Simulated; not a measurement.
# SnSe2 (P-3m1): from the cell to its phonons, part 2 of 2

Task: relax SnSe2 (P-3m1), then find its harmonic phonons.

DFT PBEsol, scalar-relativistic, plane waves, PAW.

So far: The starting structure; Bringing the structure to rest, k-mesh 9×9×4.

## Step 2: Bringing the structure to rest, k-mesh 9×9×4 (continued)

Valence density in the ac plane at fractional y = 0.000, with atoms of Sn within 0.2 Å of it. It is the smooth field of the valence electrons, not physical close to the nuclei.

Values in e/Å³, 22 rows by 14 columns, each cell a mean:
```
12  8  3  1  0  0  0  0  0  0  0  1  4  9
 5  4  1  1  0  0  0  0  0  0  0  1  2  4
 1  1  1  0  0  0  0  0  0  0  0  0  1  1
 0  0  0  0  0  0  0  0  0  0  0  0  0  0
 0  0  0  0  0  0  0  0  0  0  0  0  0  0
 0  0  0  0  0  0  0  0  0  0  0  0  0  0
 0  0  0  0  0  0  0  0  0  0  0  0  0  0
 0  0  0  0  0  0  0  0  0  0  0  0  0  0
 0  0  0  0  0  0  0  0  0  0  0  0  0  0
 0  0  0  0  0  0  0  0  0  0  0  0  0  0
 0  0  0  0  0  0  0  0  0  0  0  0  0  0
 0  0  0  0  0  0  0  0  0  0  0  0  0  0
 0  0  0  0  0  0  0  0  0  0  0  0  0  0
 0  0  0  0  0  0  0  0  0  0  0  0  0  0
 0  0  0  0  0  0  0  0  0  0  0  0  0  0
 0  0  0  0  0  0  0  0  0  0  0  0  0  0
 0  0  0  0  0  0  0  0  0  0  0  0  0  0
 0  0  0  0  0  0  0  0  0  0  0  0  0  0
 1  1  0  0  0  0  0  0  0  0  0  0  1  1
 3  2  1  0  0  0  0  0  0  0  0  1  1  3
10  7  3  1  0  0  0  0  0  0  0  1  4  8
15 10  4  1  0  0  0  0  0  0  0  1  5 12
```
Columns run along a (3.8 Å), rows up along c (6.1 Å). Atoms in or near the plane, at fractional coordinates: Sn at (0.00, 0.00).

In this step the volume went from 25.73 to 25.86 Å³/atom.

## Step 3: Bringing the structure to rest, k-mesh 12×12×6

The relaxation is repeated from its end, on the mesh and smearing that suit the cell and gap now reached.

The input, input.yaml:

```yaml
crystal:
  lattice:
    - [3.8191757802, 0.0, 0.0]
    - [-1.9095878901, 3.3075032472, 0.0]
    - [0.0, 0.0, 6.1409008998]
  atoms:
    - { symbol: Sn, position: [0.0, 0.0, 0.0] }
    - { symbol: Se, position: [0.3333333333, 0.6666666667, 0.2583078385] }
    - { symbol: Se, position: [0.6666666667, 0.3333333333, 0.7416921615] }
kpoints:
  mp_grid: { grid: [12, 12, 6] }
hamiltonian:
  xc: pbesol
scf:
  occupations: { method: gaussian, width: 0.02 }
output:
  forces: true
  stress: true
  eigenvalues: true
relax:
  adjacent_minimum: "off"
  f_tol: 0.005
  max_steps: 80
  cell: { stress_tol: 0.05 }
```

Run with:

```console
> dft run input.yaml --threads 4 --pin off --max-ram 14336MiB --backend cpu --events-out ev --progress --plain --runs-dir out
```

Numbers of over 12 decimals in the logs are rounded to 6 here.

Output:

```text
[...]
Crystal: 3 atoms, lattice volume = 77.571 Å³
Basis set: ecut = 420 eV, 1509 PW (Γ), exchange–correlation on 54×54×90 points (8 copies of the dense FFT grid, shifted against one another)
Bands: 28, of which v1, the nominal top of the filled ones, is band 23 counted from 1 (22 counted from 0)
Symmetry: 12 space group operations
[...]
k-points: 100 of 864
[...]
--- Relaxed structure (1 steps of the walk, 1 accepted, 1 SCFs on fresh bases) ---
[...]
cell:  # Å, volume = 77.5715 Å³
    - [3.819176, 0.0, 0.0]
    - [-1.909588, 3.307503, 0.0]
    - [0.0, 0.0, 6.1409008998]
  atoms:
    - { symbol: Sn, position: [0.0, 0.0, 0.0] }
    - { symbol: Se, position: [0.333333, 0.666667, 0.2583078385] }
    - { symbol: Se, position: [0.666667, 0.333333, 0.741692] }
[key lines of the parts left out:]
SCF converged after 5 iterations
Free energy (F): -16799.220970 eV
Fermi energy:    8.234567 eV
P = ⅓ Tr σ = -0.0051 GPa (-0.051 kbar)
```

Elapsed: 6.9 s, on 4 threads of Arm Neoverse V1, shared host; peak memory 0.51 GiB.

Little changed from the start: no atom moved by 0.005 Å and no cell edge by 0.1 %.

This step gave:

| Quantity | Value |
| --- | --- |
| pressure | -0.005103 GPa |
| gap on the k-mesh | 0.4767 eV |
| direct gap on mesh | 0.9731 eV |

In this step the volume went from 25.86 to 25.86 Å³/atom.

## Step 4: Tight relaxation

Phonons need a cell at rest on their own settings, so the relaxation is repeated with tight tolerances on forces and stress on the k mesh and occupations of the first response run.

Changes to input.yaml since step 3:

```diff
@@ -14,3 +14,3 @@
 scf:
-  occupations: { method: gaussian, width: 0.02 }
+  occupations: { method: fixed }
 output:
@@ -21,4 +21,4 @@
   adjacent_minimum: "off"
-  f_tol: 0.005
-  max_steps: 80
-  cell: { stress_tol: 0.05 }
+  f_tol: 0.001
+  max_steps: 60
+  cell: { stress_tol: 0.01 }
```

Output:

```text
[...]
Crystal: 3 atoms, lattice volume = 77.571 Å³
Basis set: ecut = 420 eV, 1509 PW (Γ), exchange–correlation on 54×54×90 points (8 copies of the dense FFT grid, shifted against one another)
Bands: 28, of which v1, the nominal top of the filled ones, is band 23 counted from 1 (22 counted from 0)
Symmetry: 12 space group operations
[...]
k-points: 100 of 864
[...]
--- Relaxed structure (5 steps of the walk, 5 accepted, 1 SCFs on fresh bases) ---
[...]
cell:  # Å, volume = 77.7195 Å³
    - [3.817772, 0, 1.4374223756069927e-18]
    - [-1.908886, 3.306288, -7.187111878034864e-19]
    - [2.3112495647574844e-18, 0, 6.157148]
  atoms:
    - { symbol: Sn, position: [0, 0, 0] }
    - { symbol: Se, position: [0.333333, 0.666667, 0.257685] }
    - { symbol: Se, position: [0.666667, 0.333333, 0.742315] }
[key lines of the parts left out:]
SCF converged after 7 iterations
Free energy (F): -16799.221004 eV
Fermi energy:    7.954149 eV
P = ⅓ Tr σ = 0.0005 GPa (0.005 kbar)
```

It took 18 s on 4 threads; peak memory 0.51 GiB; 68 s of CPU time.

The steps of the relaxation:

```
step  energy less that of the first step (eV)  largest force component (eV/Å)  pressure (GPa)  volume (Å³)
   1                                   0.0000                          0.0020           -0.01        77.57
   2                                   0.0000                          0.0022            0.02        77.62
   3                                   0.0000                          0.0044            0.00        77.69
   4                                   0.0000                          0.0015           -0.01        77.75
   5                                   0.0000                          0.0002            0.00        77.72
  6*                                   0.0000                          0.0002            0.00        77.72
```

Relaxation steps marked * repeat the geometry before them on a plane-wave basis chosen anew for their cell, so energy and pressure can jump there.

Forces are held to the 12 operations that the run works with; a distortion that breaks them can't arise in this run.

```
conventional cell, symmetrised  before  after  change
                         a (Å)   3.819  3.818  -0.0 %
                         b (Å)   3.819  3.818  -0.0 %
                         c (Å)   6.141  6.157  +0.3 %
              volume (Å³/atom)   25.86  25.91  +0.2 %
```

The relaxed structure:

```xyz
3
Lattice="3.8178 0.0000 0.0000 -1.9089 3.3063 0.0000 0.0000 0.0000 6.1571" Properties=species:S:1:pos:R:3 pbc="T T T"
Sn    0.0000    0.0000    0.0000
Se    0.0000    2.2042    1.5866
Se    1.9089    1.1021    4.5705
```

Numbers from this step:

- pressure: 5.23e-4 GPa
- gap on the k-mesh: 0.4954 eV
- volume per atom: 25.91 Å³
- direct gap on mesh: 0.9977 eV

The largest force component left is 0.22 meV/Å and the pressure is 0.001 GPa, within the tolerances set. The cell now holds 25.91 Å³/atom.

## Step 5: Modes at Γ

The zone centre is the only wavevector solved here; it holds the modes that light can see, as far as symmetry allows. No field response is asked.

input.yaml, the sections that differ from step 4:

```yaml
crystal:
  lattice:
    - [3.8177723312, 0.0, 0.0]
    - [-1.9088861656, 3.3062878247, 0.0]
    - [0.0, 0.0, 6.157147719]
  atoms:
    - { symbol: Sn, position: [0.0, 0.0, 0.0] }
    - { symbol: Se, position: [0.3333333333, 0.6666666667, 0.2576854364] }
    - { symbol: Se, position: [0.6666666667, 0.3333333333, 0.7423145636] }
output:
  eigenvalues: true
phonons:
  method: dfpt
# kpoints, hamiltonian, scf: as in step 4
# relax: removed
```

Output:

```text
[...]
Crystal: 3 atoms, lattice volume = 77.720 Å³
Basis set: ecut = 420 eV, 1521 PW (Γ), exchange–correlation on 54×54×90 points (8 copies of the dense FFT grid, shifted against one another)
Bands: 28, of which v1, the nominal top of the filled ones, is band 23 counted from 1 (22 counted from 0)
Symmetry: 12 space group operations
k-points: 242 of 864 (irreducible under 2 space group operations, time reversal used)
[...]
SCF iter   1: F=—  HF=-16799.223946 eV  |F-HF|=—  |Δ(HF+E_count)|=         —  Δρ=2.21e-3  dr2=3.68e-3  ethr=1.77e-3  ⟨swp⟩=5.0  Hψ=24642  notcnv=0  defer=707
[...]
SCF iter   9: F=-16799.221004 eV  HF=-16799.221004 eV  |F-HF|=1.82e-11  |Δ(HF+E_count)|=  3.86e-10  Δρ=1.06e-7  dr2=9.39e-12  ethr=1.00e-12  ⟨swp⟩=12.2  Hψ=42948  notcnv=0
SCF 1 converged in 9 iterations: F = -16799.221004 eV  dr2 = 9.39e-12
[...]
DFPT response loops at Γ: preconditioner auto → Resta (q_TF=auto, 2.500 Å⁻¹)  ε∞=11.0 (no band partly filled); β = 1.00, the filter's whole step (`scf.mixing.beta` (0.50) is not read by the response loops at its default; to damp them type it under 1.00, their step now; it binds the ground state too); Broyden in place of MSR1
SCF converged after 9 iterations
Free energy (F): -16799.221004 eV
[...]
Internal energy: -16799.221004 eV  (E = F + TS)
E sigma→0 (E₀):  -16799.221004 eV
Fermi energy:    7.954150 eV
[...]
--- Band table (eV; the first three rows and the last of 242) ---
  k-point 0: bands = [... 19 lower, 7.3588, 7.5998, 7.5998, 7.8109, 8.8086, 10.9070, 12.5282, 12.5282, ... 1 higher]
  k-point 1: bands = [... 19 lower, 7.3165, 7.3165, 7.6597, 7.6597, 9.4084, 10.9045, 12.4498, 12.4498, ... 1 higher]
  k-point 2: bands = [... 19 lower, 7.2605, 7.2605, 7.7519, 7.7519, 10.0802, 10.8660, 12.3002, 12.3002, ... 1 higher]
  k-point 241: bands = [... 19 lower, 4.2387, 5.0161, 7.2166, 7.4010, 10.0216, 12.1785, 12.9244, 13.7684, ... 1 higher]
--- Phonons (Γ-DFPT): 4 representative perturbations + reference, on 242 of 864 k-points (Σ response iterations 12) ---
  k mesh reduced under 2 symmetry operations, with k and −k counted as one. Each operation leaves every solved perturbation unchanged. A smaller set is not used because it would not reduce the number of displacements times k-points to solve
  ASR residual: 1.679e-4 → 0.000e0 eV/Å²; symmetrization residual: 5.908e-5 eV/Å²
  ASR residual per site (eV/Å²): 1.68e-4 8.56e-5 8.56e-5
  Γ frequencies (cm⁻¹): 0.00 0.00 0.00 118.58 118.58 144.08 144.08 179.88 243.89
  non-analytic LO–TO correction: not included (Born effective charges unavailable; polar crystals: no LO–TO splitting at Γ)
```

Elapsed: 64 s, on 4 threads; peak memory 1.8 GiB; 4 min of CPU time.

This step gave:

```yaml
sum_rule_residual_before_enforcement: 1.68e-4 eV/Å²
point_group: -3m
highest_optical_mode_at_the_zone_centre_no_lo_to_term: 243.9 cm⁻¹
lowest_optical_zone_centre_mode: 118.6 cm⁻¹
```

Without the LO-TO term. Patterns of degenerate modes are one choice out of their space. Modes at Γ, with each element's share of the kinetic energy:

```
mode  frequency (cm⁻¹)  symmetry  Sn %  Se %
   1               0.0  acoustic    43    57
   2               0.0  acoustic    43    57
   3               0.0  acoustic    43    57
   4             118.6        Eg     0   100
   5             118.6        Eg     0   100
   6             144.1        Eu    57    43
   7             144.1        Eu    57    43
   8             179.9       A1g     0   100
   9             243.9       A2u    57    43
```

Displacements in mode 4 (118.6 cm⁻¹), the largest set to 1:
```
Sn1  0.00  0.00  0.00
Se2 -0.55  1.00  0.00
Se3  0.55 -1.00  0.00
```

Displacements in mode 6 (144.1 cm⁻¹), the largest set to 1:
```
Sn1  0.00  1.00  0.00
Se2  0.00 -0.75  0.00
Se3  0.00 -0.75  0.00
```

Before it was imposed, the acoustic sum rule was missed by 1.7e-4 eV/Å². Small misses are needed for a sound result but don't prove that mesh and cutoff are converged. The lowest optical mode is real, 119 cm⁻¹.

## Step 6: Outcome

| Quantity | Value |
| --- | --- |
| space group after relaxation (within 0.01 Å) | P-3m1 |
| volume per atom | 25.9 Å³ |
| gap on the k-mesh | 0.495 eV |
| highest optical mode at the zone centre (no LO-TO term) | 244 cm⁻¹ |
| lowest optical zone-centre mode | 119 cm⁻¹ |
| imaginary modes at Γ (the only wavevector solved) | none |

What this shows: The structure is stable against zone-centre distortions, since no mode there is imaginary; other wavevectors were not solved, so zone-boundary instabilities are untested. Without the field, the optical modes at Γ span 119 to 244 cm⁻¹. No dispersion was computed. Spin-orbit coupling is left out, which can matter for the heavy elements here. These are harmonic frequencies at zero temperature: anharmonic shifts, linewidths and thermal expansion are left out.

Comparison with the measured values:

```
                                        quantity  measured     PBEsol, PAW
                          lattice constant a (Å)      3.83  3.818 (-0.3 %)
                          lattice constant c (Å)      6.12  6.157 (+0.6 %)
Raman mode, Eg, approximate position in … (cm⁻¹)       120    119 (-1.2 %)
  Raman mode, A1g, approximate position … (cm⁻¹)       190    180 (-5.3 %)
```

Measured values from pmc:8069899 (2021) and arxiv:1807.04993 (2018).

How well it matches: The lattice constant a is off by -0.3 %: good agreement. The lattice constant c is off by +0.6 %: good agreement. The Raman mode is off by -1.2 %: good agreement. The Raman mode is off by -5.3 %: fair agreement. The grades are ours: good and fair within 0.7 and 1.5 % for the lattice constant a, 0.8 and 2 % for the lattice constant c and 3 and 7 % for the Raman mode. Zero-point motion and thermal expansion (measured at up to 300 K) are not in the computed lattice constants and Raman mode.

[Logs are printed without paths, hosts, clocks, repeated set-up lines and the standing remarks that a program may print on its own settings, such as how far it seeks lower states.]

[Hosts, paths, dates, database ids (printed as entryN), source tags and the programs' standing remarks are cut or masked in the printed files.]
